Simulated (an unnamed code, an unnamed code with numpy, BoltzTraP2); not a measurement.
# Zn2SeS: deformation potentials from strained cells, part 2 of 2

What does a small strain do to the gap and valleys of Zn2SeS? The cell was relaxed beforehand at this level; its volume lies 3.5 % under that of the starting entry.

unnamed code; DFT PBEsol+D4, scalar-relativistic, plane waves, PAW.

So far. Step 5 (Strained cell: uniform, -0.5 %): The pressure is 1.18 GPa.

## 9. Strained cell: along z, -0.5 %

The same strain reversed: the difference of the two runs gives the linear term.

The cell differs from the one that the last finished run ended in (a 6.724 → 6.664 Å, b 6.724 → 6.664 Å, c 6.724 → 6.664 Å, α 33.4 → 33.7°, β 33.4 → 33.7°, γ 33.4 → 33.7°).

The input, input.yaml:

```yaml
crystal:
  lattice:
    - [1.9299568194, 1.1142610892, 6.2803945134]
    - [-1.9299568194, 1.1142610892, 6.2803945134]
    - [0.0, -2.2285221785, 6.2803945134]
  atoms:
    - { symbol: Zn, position: [0.0040085384, 0.0040085384, 0.0040085384] }
    - { symbol: Zn, position: [0.4961714889, 0.4961714889, 0.4961714889] }
    - { symbol: Se, position: [0.6242521556, 0.6242521556, 0.6242521556] }
    - { symbol: S, position: [0.1255668172, 0.1255668172, 0.1255668172] }
kpoints:
  mp_grid: { grid: [6, 6, 6] }
hamiltonian:
  xc: pbesol
  dispersion: d4
scf:
  occupations: { method: gaussian, width: 0.01 }
  n_extra_bands: 8
output:
  forces: true
  stress: true
  eigenvalues: true
  eigenstates: { kpoints: [[0.0, 0.0, 0.0], [0.0, 0.0, 0.0]] }
  write_potential: true
  volumetric_format: npy
relax:
  adjacent_minimum: "off"
  f_tol: 0.002
  max_steps: 30
```

Run with:

```console
dft run input.yaml --threads 2 --pin off --max-ram 5120MiB --backend cpu --events-out ev --progress --plain --runs-dir out
```

Numbers of over 12 decimals in the logs are rounded to 6 here.

Output:

```text
[...]
Crystal: 4 atoms, lattice volume = 81.035 Å³
Basis set: ecut = 420 eV, 1593 PW (Γ), FFT grids on a1−a2, a2, −a2+a3, exchange–correlation on 54×90×54 points (8 copies of the dense FFT grid, shifted against one another)
Bands: 31, of which v1, the nominal top of the filled ones, is band 23 counted from 1 (22 counted from 0)
Symmetry: 6 space group operations
[...]
--- Relaxed structure (5 steps of the walk, 4 accepted, 0 SCFs on fresh bases) ---
  F+E_penalty+E_count = -12874.58072315 eV   max|allowed force component| = 6.211e-4 eV/Å
  atoms:
    - { symbol: Zn, position: [0.00387, 0.00387, 0.00387] }
    - { symbol: Zn, position: [0.495993, 0.495993, 0.495993] }
    - { symbol: Se, position: [0.624379, 0.624379, 0.624379] }
    - { symbol: S, position: [0.125757, 0.125757, 0.125757] }
[key lines of the parts left out:]
SCF converged after 6 iterations
Free energy (F): -12874.580723 eV
Fermi energy:    7.763145 eV
P = ⅓ Tr σ = 0.3950 GPa (3.950 kbar)
```

Wall time 14 s (2 threads of Intel Xeon Platinum 8488C (Sapphire Rapids), shared host); peak memory 0.45 GiB; 26 s of CPU time.

From the run's Fermi level; bands 1 to 23 are filled. Levels at the listed points:

```
k1  k2  k3  band 21 (eV)  band 22 (eV)  band 23 (eV)  band 24 (eV)  band 25 (eV)  band 26 (eV)
 0   0   0       -0.9423       -0.7606       -0.7606        0.7605         2.018         4.991
 0   0   0       -0.9423       -0.7606       -0.7606        0.7605         2.018         4.991
```

## 10. Deformation potentials

Levels of different cells share no zero. Differences between bands need none; single edges are taken against a deep semicore band.

This step: DFT PBEsol+D4, scalar-relativistic, plane waves, PAW (unnamed code with numpy post-processing).

This step gave:

* modulus for uniform scaling (Voigt): 74.8 GPa
* conduction volume potential: -5.85 eV, from the deepest semicore band
* valence volume potential: -2.111 eV, from the deepest semicore band
* longitudinal constants: 125.1, 125.1, 134.7 GPa, along x, y and z of the run's Cartesian frame, ions relaxed
* effective acoustic potentials: 5.85, 3.12 eV, electrons and holes, as the scattering model takes them: the volume part, with a shear part where a uniaxial potential or b and d were obtained; below cubic symmetry the r.m.s. over the strain directions that were run, each counted once
* bulk modulus: 74.8 GPa
* volume deformation potential of the gap: -3.739 eV, dE_gap/dlnV
* pressure coefficient of the gap: 49.7 meV/GPa

Central differences at +-0.005; hydro per unit volume strain; mean over a degenerate set; potential at the nuclei: smooth potential under a Gaussian of 0.2 Å, mean over atoms; neither reference gives absolute potentials. Deformation, by row:

```
strain        band  point  kx (Å⁻¹)  ky (Å⁻¹)  kz (Å⁻¹)  dE/d(strain), from the electrostatic potential at the nuclei (eV)  the same from the deepest semicore band (eV)  lowest branch less the mean (eV)  highest branch less the mean (eV)
 hydro  conduction      Γ         0         0         0                                                                  -                                         -5.85                                 -                                  -
 hydro     valence      Γ         0         0         0                                                                  -                                        -2.111                                 0                                  0
    xx  conduction      Γ         0         0         0                                                                  -                                        -5.845                                 -                                  -
    xx     valence      Γ         0         0         0                                                                  -                                        -3.302                            -2.905                              2.905
    zz  conduction      Γ         0         0         0                                                                  -                                        -5.851                                 -                                  -
    zz     valence      Γ         0         0         0                                                                  -                                         0.279                                 0                                  0
```

One per cent more volume, by uniform scaling, moves the gap of 1.49 eV by -37 meV.

## 11. Results

- modulus for uniform scaling (Voigt): 74.8 GPa
- conduction volume potential: -5.85 eV, from the deepest semicore band
- valence volume potential: -2.111 eV, from the deepest semicore band
- longitudinal constants: 125.1, 125.1, 134.7 GPa, along x, y and z of the run's Cartesian frame, ions relaxed
- effective acoustic potentials: 5.85, 3.12 eV, electrons and holes, as the scattering model takes them: the volume part, with a shear part where a uniaxial potential or b and d were obtained; below cubic symmetry the r.m.s. over the strain directions that were run, each counted once
- bulk modulus: 74.8 GPa
- volume deformation potential of the gap: -3.739 eV, dE_gap/dlnV
- pressure coefficient of the gap: 49.7 meV/GPa

The gap changes by -3.74 eV per unit of uniform volume strain, and by 50 meV per GPa of hydrostatic pressure. Uniform shrinking of the cell opens the gap. Differences between bands need no reference. Shifts of a single edge depend on the reference, and the one used here is not absolute. Spin–orbit coupling is left out, which can shift and split bands of the heavier elements.

[Launcher and loader lines and one remark on files are left out of these logs.]

[Logs are printed without paths, hosts, clocks, repeated set-up lines and the standing remarks that a program may print on its own settings, such as how far it seeks lower states.]

[Hosts, paths, dates, database ids (printed as entryN), source tags and the programs' standing remarks are cut or masked in the printed files.]
